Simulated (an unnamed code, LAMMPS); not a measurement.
## Glassy 48SiO2-22Al2O3-15ZnO-15BaO (mol %) (126 atoms) in motion

How do the atoms of glassy 48SiO2-22Al2O3-15ZnO-15BaO (mol %) (126 atoms) move, and what local order do they keep?

Main program and level: unnamed code; Kohn-Sham DFT, PBEsol, PAW (set soft_2), plane waves.

**1. Set-up**

The cell holds 126 atoms: 19 Si, 18 Al, 6 Zn, 6 Ba and 77 O. Its edges and angles: a = 11.812 Å, b = 11.812 Å, c = 11.812 Å, α = 90.0°, β = 90.0°, γ = 90.0°. 126 atoms (19 Si, 18 Al, 6 Zn, 6 Ba, 77 O) placed at random at 3.28 g/cm³, melted at 4000 K for 10 ps at fixed volume with the Morse and Coulomb pair potential with partial charges (Pedone, Malavasi, Menziani, Cormack and Segre, J. Phys. Chem. B 110, 11780 (2006)). Quenched from 4000 K to 300 K at 10 K/ps and fixed volume, held 10 ps at zero pressure, then minimised at fixed cell.

Limits known from the start: The quench rate of 10 K/ps far exceeds what a furnace or splat quench reaches, so expect more defects and frozen-in strain than in a real sample. The starting topology of bonds comes from the classical model. Sampling is at Γ alone, for a cell whose shortest periodic width is 12 Å. No spin–orbit coupling is included, so levels derived from the heavy atoms are approximate.

**2. Making the structure**

A classical potential supplies the starting structure, since it reaches far longer times than DFT.

This step: classical MD, Morse and Coulomb pair potential with partial charges (Pedone, Malavasi, Menziani, Cormack and Segre, J. Phys. Chem. B 110, 11780 (2006)) (LAMMPS 22 Jul 2025 - Update 4).

in.lmp

```
# melt-quench of Si19Al18Zn6Ba6O77
units metal
atom_style charge
boundary p p p
region box block 0 12.0583 0 12.0583 0 12.0583
create_box 5 box
mass 1 28.0850   # Si
mass 2 26.9815   # Al
mass 3 65.3800   # Zn
mass 4 137.3270   # Ba
mass 5 15.9990   # O
create_atoms 1 random 19 242232 NULL overlap 1.5 maxtry 2000
create_atoms 2 random 18 242239 NULL overlap 1.5 maxtry 2000
create_atoms 3 random 6 242246 NULL overlap 1.5 maxtry 2000
create_atoms 4 random 6 242253 NULL overlap 1.5 maxtry 2000
create_atoms 5 random 77 242260 NULL overlap 1.5 maxtry 2000
pair_style hybrid/overlay pedone 5.5 coul/long 8.0
pair_coeff * * coul/long
pair_coeff 1 5 pedone 0.340554 2.006700 2.100000 1   # Si-O
pair_coeff 2 5 pedone 0.361581 1.900442 2.164818 0.9   # Al-O
pair_coeff 3 5 pedone 0.001221 3.150679 2.851850 1   # Zn-O
pair_coeff 4 5 pedone 0.065011 1.547596 3.393410 5   # Ba-O
pair_coeff 5 5 pedone 0.042395 1.379316 3.618701 22   # O-O
set type 1 charge 2.4
set type 2 charge 1.8
set type 3 charge 1.2
set type 4 charge 1.2
set type 5 charge -1.2
kspace_style pppm 1.0e-4
neigh_modify delay 0 every 1 check yes
thermo_style custom step time temp pe press density
thermo_modify norm yes
timestep 0.002
thermo 100
# [... 18 lines left out ...]
thermo 1666
fix md all npt temp 300 300 0.2 iso 0 0 2
run 5000 post no
unfix md
thermo 100
min_style cg
minimize 0 1e-3 2000 20000
write_dump all custom glass.dump id type xs ys zs modify sort id
```

Launch:

```
$ lmp -in in.lmp -log none -nocite
```

Numbers of over 12 decimals in the logs are rounded to 6 here.

The log of the run:

```text
LAMMPS (22 Jul 2025 - Update 4)
Created orthogonal box = (0 0 0) to (12.0583 12.0583 12.0583)
Created 19 atoms
Created 18 atoms
Created 6 atoms
Created 6 atoms
Created 77 atoms
PPPM initialization ...
  G vector (1/distance) = 0.37300415
  grid = 12 12 12
  estimated relative force accuracy = 8.5378139e-05
   Step          Time           Temp          PotEng         Press         Density
         0   0              0             -3.2899193      571347.68      3.283981
       100   0.2            0             -14.142567     -24060.536      3.283981
       112   0.224          0             -14.167441     -23792.906      3.283981
[... 40 lines left out ...]
    194922   389.844        283.58023     -14.269818     -6706.128       3.4842187
    196000   392            303.50684     -14.265036      10221.728      3.4939979
   Step          Time           Temp          PotEng         Press         Density
    196000   392            303.50684     -14.265043      10216.543      3.4939979
    196017   392.034        303.50684     -14.304412      2445.1008      3.4939979
Minimization stats:
  Stopping criterion = linesearch alpha is zero
  Energy initial, next-to-last, final =
     -14.2650426727562  -14.3044120381475  -14.3044120381475
  Force two-norm initial, final = 14.243756 0.68040216
  Iterations, force evaluations = 17 67
```

**3. Dynamics at 400 K**

A Nosé–Hoover thermostat steers the temperature while disturbing the dynamics little. The time step is 1.0 fs.

input.yaml

```yaml
crystal:
  lattice:
    - [11.81169, 0.0, 0.0]
    - [0.0, 11.81169, 0.0]
    - [0.0, 0.0, 11.81169]
  atoms:
    - { symbol: Si, position: [0.56987, 0.58403, 0.05528] }
    - { symbol: Si, position: [0.03621, 0.27265, 0.30201] }
    - { symbol: Si, position: [0.44364, 0.54804, 0.61823] }
    - { symbol: Si, position: [0.0857, 0.47511, 0.12586] }
    - { symbol: Si, position: [0.79936, 0.81933, 0.05899] }
    - { symbol: Si, position: [0.60724, 0.00053, 0.75486] }
    - { symbol: Si, position: [0.92155, 0.64967, 0.23664] }
    - { symbol: Si, position: [0.8266, 0.36574, 0.66398] }
    - { symbol: Si, position: [0.51808, 0.88124, 0.53974] }
    - { symbol: Si, position: [0.57889, 0.17886, 0.15886] }
    - { symbol: Si, position: [0.02328, 0.9547, 0.534] }
    - { symbol: Si, position: [0.89986, 0.19472, 0.84362] }
    - { symbol: Si, position: [0.20269, 0.38928, 0.46494] }
    - { symbol: Si, position: [0.993, 0.96473, 0.9349] }
    - { symbol: Si, position: [0.66689, 0.70424, 0.41518] }
    - { symbol: Si, position: [0.3614, 0.05891, 0.75888] }
    - { symbol: Si, position: [0.04139, 0.52538, 0.64006] }
    - { symbol: Si, position: [0.24219, 0.52042, 0.79359] }
    - { symbol: Si, position: [0.78559, 0.28422, 0.40778] }
    - { symbol: Al, position: [0.31197, 0.59261, 0.05141] }
    - { symbol: Al, position: [0.3649, 0.56618, 0.36612] }
    - { symbol: Al, position: [0.58057, 0.4437, 0.42271] }
    - { symbol: Al, position: [0.11335, 0.8016, 0.35076] }
    - { symbol: Al, position: [0.87769, 0.72694, 0.57456] }
    - { symbol: Al, position: [0.29788, 0.73533, 0.54711] }
    - { symbol: Al, position: [0.29231, 0.98708, 0.52696] }
    - { symbol: Al, position: [0.57416, 0.81683, 0.17603] }
    - { symbol: Al, position: [0.33939, 0.28827, 0.83816] }
    - { symbol: Al, position: [0.82255, 0.24213, 0.0794] }
    - { symbol: Al, position: [0.31703, 0.22853, 0.09203] }
    - { symbol: Al, position: [0.74495, 0.46053, 0.22786] }
    - { symbol: Al, position: [0.45, 0.40778, 0.18925] }
    [... 88 atom lines left out ...]
    - { symbol: O, position: [0.94163, 0.43593, 0.6779] }
    - { symbol: O, position: [0.19323, 0.75677, 0.45783] }
    - { symbol: O, position: [0.73655, 0.15731, 0.42896] }
    - { symbol: O, position: [0.35362, 0.07714, 0.62619] }
    - { symbol: O, position: [0.95658, 0.072, 0.54934] }
    - { symbol: O, position: [0.6816, 0.92882, 0.83597] }
kpoints:
  mp_grid: { grid: [1, 1, 1] }
hamiltonian:
  xc: pbesol
scf:
  occupations: { method: fixed }
output:
  forces: true
md:
  timestep: 1.0
  n_steps: 113
  ensemble: nvt_nose_hoover
  temperature: 400
  initial_velocities: maxwell_boltzmann
  seed: 7795
```

Launch:

```
$ dft run input.yaml --threads 4 --pin off --max-ram 8192MiB --backend cpu --events-out ev --progress --plain --runs-dir out
```

The log of the run:

```text
Warning: md: disabling space-group detection — thermal motion breaks the input geometry's symmetry, so no spatial operation reduces the k-mesh or symmetrises the density; time reversal is kept, so that k and −k are solved as one point where they differ and the mesh holds both, and exact exchange and, on two spinor components, a DFT+U term hold to it where the run has them: [...]
Engine: dft, x86_64-unknown-linux-gnu
Pseudopotentials: kind: paw
Pseudopotential: Si, paw, valence charge 4, recommended cutoff 420 eV (normal), Si.paw
Pseudopotential: Al, paw, valence charge 3, recommended cutoff 420 eV (normal), Al.paw
Pseudopotential: Zn, paw, valence charge 12, recommended cutoff 420 eV (normal), Zn.paw
Pseudopotential: Ba, paw, valence charge 10, recommended cutoff 420 eV (normal), Ba.paw
Pseudopotential: O, paw, valence charge 6, recommended cutoff 420 eV (normal), O.paw
[... 3 lines on functional and potentials left out ...]
Crystal: 126 atoms, lattice volume = 1647.920 Å³
Basis set: ecut = 420 eV, 32231 PW (Γ), exchange–correlation on 160×160×160 points (8 copies of the dense FFT grid, shifted against one another)
Bands: 488, of which v1, the nominal top of the filled ones, is band 362 counted from 1 (361 counted from 0)
Symmetry: 1 space group operations
k-points: 1
[... 16 lines on functional and potentials left out ...]
Initial density: superposition of atomic densities (neutral atoms: chi_scale 0, normalization atom), corrected by the library's trained network
Initial wavefunctions: pseudopotential atomic-orbital guess
Functional: x = pbesol(κ = 0.804, μ = 0.123457), c = pbesol(β = 0.046)
SCF iter   1: F=—  HF=-119438.842992 eV  |F-HF|=—  |Δ(HF+E_count)|=         —  Δρ=1.23e-2  dr2=2.02e0  ethr=1.77e-3  ⟨swp⟩=6.0  Hψ=1682  notcnv=0  defer=124
preconditioner: auto → Resta (q_TF=auto, 2.379 Å⁻¹)  ε∞=3.6  [insulator: Δε(μ)=2.695 eV  Ē_g=15.028 eV  n_scr=364 (ndim 8)  ℏωp=24.4 eV  f_vac=0.086  ε∞_Penn≈3.6]
SCF iter   2: F=—  HF=-119438.267540 eV  |F-HF|=—  |Δ(HF+E_count)|=   5.75e-1  Δρ=2.13e-3  dr2=4.61e-2  ethr=2.79e-4  ⟨swp⟩=3.0  Hψ=760  notcnv=0  defer=124
SCF iter   3: F=—  HF=-119438.267171 eV  |F-HF|=—  |Δ(HF+E_count)|=   3.69e-4  Δρ=9.55e-4  dr2=1.48e-2  ethr=6.37e-6  ⟨swp⟩=2.0  Hψ=672  notcnv=0  defer=111
automatic band count: iteration 3 solves 475 bands in place of 488: the levels show a gap, and the empty bands left out lie too high to hold charge; the band table lists the bands solved (type scf.n_extra_bands for more)
SCF iter   4: F=—  HF=-119438.269604 eV  |F-HF|=—  |Δ(HF+E_count)|=   2.43e-3  Δρ=6.60e-4  dr2=6.47e-3  ethr=2.04e-6  ⟨swp⟩=3.0  Hψ=673  notcnv=0  defer=111
SCF iter   5: F=—  HF=-119438.268878 eV  |F-HF|=—  |Δ(HF+E_count)|=   7.26e-4  Δρ=1.25e-4  dr2=3.38e-4  ethr=8.94e-7  ⟨swp⟩=2.0  Hψ=672  notcnv=0  defer=111
SCF iter   6: F=—  HF=-119438.269009 eV  |F-HF|=—  |Δ(HF+E_count)|=   1.30e-4  Δρ=7.98e-5  dr2=9.41e-5  ethr=4.66e-8  ⟨swp⟩=2.0  Hψ=722  notcnv=0  defer=111
SCF iter   7: F=—  HF=-119438.269247 eV  |F-HF|=—  |Δ(HF+E_count)|=   2.39e-4  Δρ=1.99e-5  dr2=6.40e-6  ethr=1.30e-8  ⟨swp⟩=2.0  Hψ=772  notcnv=0  defer=111
SCF iter   8: F=—  HF=-119438.269252 eV  |F-HF|=—  |Δ(HF+E_count)|=   4.52e-6  Δρ=1.03e-5  dr2=1.68e-6  ethr=8.84e-10  ⟨swp⟩=2.0  Hψ=702  notcnv=0  defer=111
SCF iter   9: F=—  HF=-119438.269253 eV  |F-HF|=—  |Δ(HF+E_count)|=   1.18e-6  Δρ=4.03e-6  dr2=2.50e-7  ethr=2.32e-10  ⟨swp⟩=2.0  Hψ=670  notcnv=0  defer=111
SCF iter  10: F=-119438.269253 eV  HF=-119438.269253 eV  |F-HF|=1.07e-8  |Δ(HF+E_count)|=   2.15e-7  Δρ=2.01e-6  dr2=6.37e-8  ethr=1.38e-11  ⟨swp⟩=4.0  Hψ=1442  notcnv=0
SCF 1 converged in 10 iterations: F = -119438.269253 eV  dr2 = 6.37e-8
  greatest PAW one-centre occupation: 0.992 electrons in one spin orbital (limit 2), on the Zn atom at site 41 (counted from 0), in its partial waves of l = 2
md step     0: t =     0.00 fs  T =   400.0 K  F+E_penalty+E_count = -119438.26925321 eV  E_kin = 6.463000 eV  conserved = -119431.80625326 eV  (10 SCF iters)
[... from here on, the SCF cycles and remarks between the steps are left out ...]
md step     1: t =     1.00 fs  T =   399.4 K  F+E_penalty+E_count = -119438.25871987 eV  E_kin = 6.452562 eV  conserved = -119431.80615859 eV  (8 SCF iters)
md step     2: t =     2.00 fs  T =   395.0 K  F+E_penalty+E_count = -119438.18742423 eV  E_kin = 6.382152 eV  conserved = -119431.80527583 eV  (8 SCF iters)
md step     3: t =     3.00 fs  T =   387.8 K  F+E_penalty+E_count = -119438.06914669 eV  E_kin = 6.265348 eV  conserved = -119431.80382391 eV  (8 SCF iters)
md step     4: t =     4.00 fs  T =   379.1 K  F+E_penalty+E_count = -119437.92663265 eV  E_kin = 6.124589 eV  conserved = -119431.80212678 eV  (8 SCF iters)
md step     5: t =     5.00 fs  T =   370.5 K  F+E_penalty+E_count = -119437.78651418 eV  E_kin = 5.986183 eV  conserved = -119431.80053544 eV  (4 SCF iters)
md step     6: t =     6.00 fs  T =   363.6 K  F+E_penalty+E_count = -119437.67368276 eV  E_kin = 5.874729 eV  conserved = -119431.79936239 eV  (4 SCF iters)
md step     7: t =     7.00 fs  T =   359.5 K  F+E_penalty+E_count = -119437.60638677 eV  E_kin = 5.808295 eV  conserved = -119431.79880848 eV  (4 SCF iters)
md step     8: t =     8.00 fs  T =   358.7 K  F+E_penalty+E_count = -119437.59309463 eV  E_kin = 5.795313 eV  conserved = -119431.79892083 eV  (4 SCF iters)
md step     9: t =     9.00 fs  T =   361.1 K  F+E_penalty+E_count = -119437.63167569 eV  E_kin = 5.833750 eV  conserved = -119431.79960700 eV  (3 SCF iters)
md step    10: t =    10.00 fs  T =   365.9 K  F+E_penalty+E_count = -119437.71080572 eV  E_kin = 5.912474 eV  conserved = -119431.80067544 eV  (8 SCF iters)
md step    11: t =    11.00 fs  T =   372.2 K  F+E_penalty+E_count = -119437.81297276 eV  E_kin = 6.014205 eV  conserved = -119431.80188575 eV  (4 SCF iters)
md step    12: t =    12.00 fs  T =   378.7 K  F+E_penalty+E_count = -119437.91820588 eV  E_kin = 6.119186 eV  conserved = -119431.80301042 eV  (4 SCF iters)
md step    13: t =    13.00 fs  T =   384.3 K  F+E_penalty+E_count = -119438.00766963 eV  E_kin = 6.208736 eV  conserved = -119431.80387721 eV  (4 SCF iters)
md step    14: t =    14.00 fs  T =   387.9 K  F+E_penalty+E_count = -119438.06653024 eV  E_kin = 6.268114 eV  conserved = -119431.80437629 eV  (4 SCF iters)
md step    15: t =    15.00 fs  T =   389.2 K  F+E_penalty+E_count = -119438.08582714 eV  E_kin = 6.288393 eV  conserved = -119431.80445753 eV  (4 SCF iters)
md step    16: t =    16.00 fs  T =   387.9 K  F+E_penalty+E_count = -119438.06334067 eV  E_kin = 6.267337 eV  conserved = -119431.80412630 eV  (4 SCF iters)
md step    17: t =    17.00 fs  T =   384.3 K  F+E_penalty+E_count = -119438.00355898 eV  E_kin = 6.209374 eV  conserved = -119431.80344008 eV  (3 SCF iters)
md step    18: t =    18.00 fs  T =   379.1 K  F+E_penalty+E_count = -119437.91680696 eV  E_kin = 6.124731 eV  conserved = -119431.80250196 eV  (4 SCF iters)
md step    19: t =    19.00 fs  T =   373.1 K  F+E_penalty+E_count = -119437.81750076 eV  E_kin = 6.027675 eV  conserved = -119431.80147191 eV  (3 SCF iters)
md step    20: t =    20.00 fs  T =   367.3 K  F+E_penalty+E_count = -119437.72151026 eV  E_kin = 5.933876 eV  conserved = -119431.80056341 eV  (8 SCF iters)
md step    21: t =    21.00 fs  T =   362.5 K  F+E_penalty+E_count = -119437.64285509 eV  E_kin = 5.857164 eV  conserved = -119431.79998391 eV  (4 SCF iters)
md step    22: t =    22.00 fs  T =   359.4 K  F+E_penalty+E_count = -119437.59041330 eV  E_kin = 5.806292 eV  conserved = -119431.79987448 eV  (4 SCF iters)
md step    23: t =    23.00 fs  T =   357.9 K  F+E_penalty+E_count = -119437.56568717 eV  E_kin = 5.782758 eV  conserved = -119431.80025391 eV  (4 SCF iters)
[...]
md step   106: t =   106.00 fs  T =   354.6 K  F+E_penalty+E_count = -119436.87237117 eV  E_kin = 5.729481 eV  conserved = -119431.80042280 eV  (3 SCF iters)
md step   107: t =   107.00 fs  T =   354.0 K  F+E_penalty+E_count = -119436.85094008 eV  E_kin = 5.719020 eV  conserved = -119431.80052643 eV  (3 SCF iters)
md step   108: t =   108.00 fs  T =   353.5 K  F+E_penalty+E_count = -119436.83322824 eV  E_kin = 5.712428 eV  conserved = -119431.80055476 eV  (3 SCF iters)
md step   109: t =   109.00 fs  T =   353.4 K  F+E_penalty+E_count = -119436.81879000 eV  E_kin = 5.709319 eV  conserved = -119431.80045322 eV  (4 SCF iters)
md step   110: t =   110.00 fs  T =   353.5 K  F+E_penalty+E_count = -119436.80911442 eV  E_kin = 5.711184 eV  conserved = -119431.80022475 eV  (8 SCF iters)
md step   111: t =   111.00 fs  T =   354.1 K  F+E_penalty+E_count = -119436.80760211 eV  E_kin = 5.721378 eV  conserved = -119431.79992373 eV  (4 SCF iters)
md step   112: t =   112.00 fs  T =   355.5 K  F+E_penalty+E_count = -119436.81871217 eV  E_kin = 5.744291 eV  conserved = -119431.79963457 eV  (4 SCF iters)
md step   113: t =   113.00 fs  T =   358.0 K  F+E_penalty+E_count = -119436.84661553 eV  E_kin = 5.784024 eV  conserved = -119431.79944901 eV  (8 SCF iters)
SCF converged after 8 iterations
Free energy (F): -119436.846616 eV
Harris-Foulkes:  -119436.846615 eV  (|F-HF|=7.40e-8)
Internal energy: -119436.846616 eV  (E = F + TS)
E sigma→0 (E₀):  -119436.846616 eV
Fermi energy:    5.110794 eV
--- Per-component energies (eV) ---
  E_band       = -1772.282194
  E_kinetic    = 16738.637607
  E_local      = -50378.072885  (includes V_loc(G=0)·N_el)
  E_nonlocal   = 8429.224483
  E_hartree    = 19401.759318
  E_xc         = -9221.859944
  E_vxc        = -9806.436449  (∫ρ·V_xc dr)
  E_paw        = -71058.861561  (= ΣΔE_a)
  E_vpaw       = -5559.346569  (= ΣTr[D̂ρ^β])
  E_aug_tail   = 0.190941  (compensation charges beyond the density's cutoff)
  E_ewald      = -33357.218627
  E_core_change = 9.354052  (= ΣΔE_core)
  E_smearing   = -0.000000  (= −TS)
  E_closure    = 0.000000  (closes the sum)
  Σ components = -119436.846616   (vs F -119436.846616, Δ=0.00e0)
--- Forces (eV/Å), atoms counted from 1 ---
  atom   1  Si    -0.18327850    -0.30020755     0.58471381
  atom   2  Si    -0.65591740    -0.46207372     0.36087720
  atom   3  Si     0.50203428     0.51757633     0.75377878
  atom   4  Si    -0.03446112    -1.36883928    -1.24614210
  atom   5  Si    -0.05711569    -3.02806672    -2.33235544
  atom   6  Si    -1.82561544    -0.17772194     0.76081388
  atom   7  Si     0.19311147     0.86565232     0.63062163
  atom   8  Si    -0.58563626    -0.06005159     0.83836443
  atom   9  Si     0.14274354    -1.68348501    -1.16700563
  atom  10  Si    -1.13099814    -0.89560326    -0.12887219
  atom  11  Si     0.41798593    -1.61276416     0.86151063
  atom  12  Si    -1.19055868     1.88114604     1.05246531
  atom  13  Si    -0.84126122     0.37853130     0.73626335
  atom  14  Si     1.46848543    -2.71595084     0.05766466
[...]
atom 125  O     -2.23881597     1.56446076     0.88034827
  atom 126  O     -0.45475464     0.80116694    -0.78785016
  max |Σ_I F_I| component: 2.22e-4 eV/Å
--- MD trajectory: 113 steps, t = 0.0 → 113.0 fs ---
  final state: T = 358.0 K   F+E_penalty+E_count = -119436.84661553 eV   E_kin = 5.784024 eV
  conserved energy: peak-to-peak 7.445e-3 eV (5.909e-5 eV/atom) over 113.0 fs
```

It took 8.5 min on 4 threads of AMD EPYC 9R45, shared host; peak memory 2.5 GiB.

Reading the cycles: dr2 is the Hartree energy of the density residual (eV), the measure of convergence; HF is the Harris–Foulkes estimate of the energy, which meets the free energy F at convergence.

The program notes that it switched symmetry off.

Rows from the run:

| time (fs) | T (K) | potential (meV/atom) | conserved (meV/atom) |
| --- | --- | --- | --- |
| 0.0 | 400 | 0.0 | 0.00 |
| 8.0 | 359 | 5.4 | 0.06 |
| 15.0 | 389 | 1.5 | 0.01 |
| 23.0 | 358 | 5.6 | 0.05 |
| 30.0 | 345 | 7.3 | 0.03 |
| 38.0 | 306 | 12.5 | 0.05 |
| 45.0 | 338 | 8.7 | 0.03 |
| 53.0 | 373 | 4.7 | 0.05 |
| 60.0 | 429 | -2.1 | 0.01 |
| 68.0 | 368 | 6.3 | 0.05 |
| 75.0 | 362 | 7.5 | 0.03 |
| 83.0 | 371 | 7.1 | 0.05 |
| 90.0 | 390 | 5.2 | 0.03 |
| 98.0 | 371 | 8.2 | 0.04 |
| 105.0 | 356 | 10.9 | 0.05 |
| 113.0 | 358 | 11.3 | 0.05 |

Mean square displacement from the first frame to the last: Si 0.044 Å², Al 0.037 Å², Zn 0.12 Å², Ba 0.058 Å², O 0.090 Å².

Table of mean square displacement by time lag:

| time lag (fs) | Al (Å²) | Ba (Å²) | O (Å²) | Si (Å²) | Zn (Å²) |
| --- | --- | --- | --- | --- | --- |
| 1.0 | 3.7e-5 | 5.8e-6 | 5.6e-5 | 3.0e-5 | 1.6e-5 |
| 3.0 | 3.3e-4 | 5.2e-5 | 5.0e-4 | 2.7e-4 | 1.4e-4 |
| 5.0 | 9.1e-4 | 1.4e-4 | 0.00138 | 7.4e-4 | 3.9e-4 |
| 8.0 | 0.00229 | 3.6e-4 | 0.00339 | 0.00180 | 1.0e-3 |
| 10.0 | 0.00350 | 5.6e-4 | 0.00513 | 0.00270 | 0.00154 |
| 12.0 | 0.00492 | 8.0e-4 | 0.00710 | 0.00372 | 0.00220 |
| 15.0 | 0.00735 | 0.00123 | 0.0104 | 0.00536 | 0.00337 |
| 17.0 | 0.00910 | 0.00157 | 0.0126 | 0.00649 | 0.00428 |
| 19.0 | 0.0109 | 0.00195 | 0.0150 | 0.00762 | 0.00528 |
| 22.0 | 0.0137 | 0.00258 | 0.0184 | 0.00928 | 0.00695 |
| 24.0 | 0.0155 | 0.00305 | 0.0207 | 0.0103 | 0.00816 |
| 26.0 | 0.0172 | 0.00355 | 0.0229 | 0.0114 | 0.00946 |
| 29.0 | 0.0197 | 0.00437 | 0.0262 | 0.0129 | 0.0115 |
| 31.0 | 0.0211 | 0.00496 | 0.0283 | 0.0138 | 0.0130 |
| 33.0 | 0.0225 | 0.00558 | 0.0304 | 0.0148 | 0.0145 |
| 36.0 | 0.0242 | 0.00658 | 0.0336 | 0.0163 | 0.0170 |
| 38.0 | 0.0252 | 0.00730 | 0.0356 | 0.0172 | 0.0187 |
| 40.0 | 0.0261 | 0.00804 | 0.0376 | 0.0182 | 0.0204 |
| 43.0 | 0.0272 | 0.00923 | 0.0406 | 0.0196 | 0.0232 |
| 45.0 | 0.0278 | 0.0101 | 0.0425 | 0.0206 | 0.0251 |
| 47.0 | 0.0284 | 0.0109 | 0.0444 | 0.0215 | 0.0272 |
| 50.0 | 0.0291 | 0.0123 | 0.0470 | 0.0228 | 0.0303 |
| 52.0 | 0.0296 | 0.0132 | 0.0487 | 0.0237 | 0.0325 |
| 54.0 | 0.0300 | 0.0142 | 0.0503 | 0.0246 | 0.0347 |
| 57.0 | 0.0307 | 0.0158 | 0.0526 | 0.0259 | 0.0383 |

Over the second half of 113 fs the temperature averages 376 K, falling from about 401 to 357 K (means over the first and last quarter of that half). The conserved energy stays within 0.059 meV/atom, peak to peak. From first frame to last Zn has the largest mean square displacement, 0.12 Å² at the end; the farthest move is 0.67 Å. The count of bonds goes from 221 in the first frame to 219 in the last, by one set of cutoffs: 7 pairs passed out of them and 5 came within. The run spans 0.11 ps, too short for its means to be equilibrium values.

(Continued in part 2 of 2.)

[Logs are printed without paths, hosts, clocks, repeated set-up lines and the standing remarks that a program may print on its own settings, such as how far it seeks lower states.]

[Hosts, paths, dates, database ids (printed as entryN), source tags and the programs' standing remarks are cut or masked in the printed files.]
